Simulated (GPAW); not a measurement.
Consider TaSe2 (R3m).

```xyz
3
Lattice="1.7359 1.0022 6.7393 -1.7359 1.0022 6.7393 0.0000 -2.0044 6.7393" Properties=species:S:1:pos:R:3 pbc="T T T"
Ta    0.0000    0.0000   20.2165
Se    0.0000    0.0000   11.8107
Se    0.0000    0.0000   15.1409
```

Absorber: atom 3, with 3 Ta at 2.60 Å (pyramidal, site symmetry 3m). Method: GPAW, LDA, excited-electron core hole (neutral cell), 12-atom cell with 6.9 Å between holes, 5×5×5 k points, dipole transitions, Gaussian full width 2.33 eV up to 4 eV, rising linearly to 3.5 eV at 25 eV, without spin-orbit coupling.

**Question.** Where do the maxima of the Se K edge fall?

Main maxima up to 30 eV above the zero (height): 3.0 eV (1.67), 12.0 eV (1.25) and 26.4 eV (0.99). A K edge sees empty p states; the first features are Se p mixed into the empty d states of the Ta neighbours, and the broad ones above probably into the cations' higher empty bands. 

The Se K spectrum (energy from the lowest empty level; intensity scaled to a mean of 1 over the first 20 eV; polarised curves are means over the symmetry-equivalent atoms):

```
E (eV)  isotropic  ε ⊥ c  ε ∥ c
  -2.0       0.01   0.01   0.00
  -1.4       0.02   0.02   0.02
  -0.8       0.05   0.05   0.04
  -0.2       0.10   0.12   0.08
   0.4       0.22   0.26   0.15
   1.0       0.48   0.57   0.29
   1.6       0.92   1.09   0.56
   2.2       1.39   1.62   0.94
   2.8       1.65   1.85   1.27
   3.4       1.60   1.69   1.41
   4.0       1.34   1.35   1.33
   4.6       1.05   1.00   1.13
   5.2       0.81   0.74   0.95
   5.8       0.70   0.60   0.89
   6.4       0.71   0.58   0.98
   7.0       0.83   0.66   1.18
   7.6       0.99   0.79   1.39
   8.2       1.13   0.94   1.53
   8.8       1.21   1.07   1.50
   9.4       1.22   1.17   1.33
  10.0       1.21   1.25   1.12
  10.6       1.20   1.31   0.98
  11.2       1.22   1.36   0.95
  11.8       1.25   1.39   0.98
  12.4       1.24   1.36   1.01
  13.0       1.19   1.27   1.02
  13.6       1.09   1.14   1.00
  14.2       0.98   0.99   0.96
  14.8       0.89   0.87   0.92
  15.4       0.82   0.79   0.88
  16.0       0.78   0.75   0.84
  16.6       0.77   0.76   0.80
  17.2       0.79   0.80   0.79
  17.8       0.82   0.84   0.79
  18.4       0.83   0.85   0.80
  19.0       0.83   0.85   0.81
  19.6       0.82   0.82   0.82
  20.2       0.81   0.81   0.82
  20.8       0.81   0.81   0.83
  21.4       0.83   0.82   0.84
  22.0       0.84   0.84   0.85
  22.6       0.86   0.86   0.86
  23.2       0.87   0.88   0.87
  23.8       0.89   0.89   0.89
  24.4       0.92   0.92   0.92
  25.0       0.95   0.95   0.95
  25.6       0.97   0.97   0.98
  26.2       0.99   0.98   0.99
  26.8       0.99   0.98   1.00
  27.4       0.98   0.96   1.01
  28.0       0.97   0.95   1.01
  28.6       0.96   0.93   1.02
  29.2       0.95   0.92   1.02
  29.8       0.95   0.91   1.02
  30.4       0.94   0.90   1.03
  31.0       0.94   0.90   1.03
  31.6       0.95   0.91   1.02
```

The script folds with a Gaussian, whereas the core hole's own line is a Lorentzian, so the onset is too steep and the first peak too high. The primitive cell holds an odd number of electrons, so a spin-paired run has to come out metallic; that is right for a metal, but some such compounds are magnetic or distorted insulators. The crystal has 2 inequivalent Se sites and not all are shown here, while a measurement adds them all. Lifetime broadening is put in by hand, and intensities beyond about 20 eV depend on it and on the partial waves. The structure is a computed Materials Project entry and may be a hypothetical form.

Measured cost of the runs behind these results (GPAW, LDA, TaSe2, cutoff 430 eV), all on 4 MPI ranks of Arm Neoverse V2, shared host:

| run | atoms | k-mesh | spectrum's k-mesh | empty bands | core hole | wall time |
| --- | --- | --- | --- | --- | --- | --- |
| SCF | 3 | 8×8×8 | – | – | – | 66 s |
| core-level spectrum | 12 | 4×4×4 | 5×5×5 | 190 | XCH | 8.6 min |

[Banner, clock and machine lines of the logs are left out without a mark of their own.]

[Logs are printed without paths, hosts, clocks, repeated set-up lines and the standing remarks that a program may print on its own settings, such as how far it seeks lower states.]

[Hosts, paths, dates, database ids (printed as entryN), source tags and the programs' standing remarks are cut or masked in the printed files.]

[Lists of maxima count a maximum above −3 eV only where it reaches 4 % of the highest in the window and stands out from its surroundings by 2 % of it (1.5 % where it reaches 55 %); shoulders and weaker maxima are passed over, and of the rest the first, up to two pre-edge ones and the few strongest are named.]
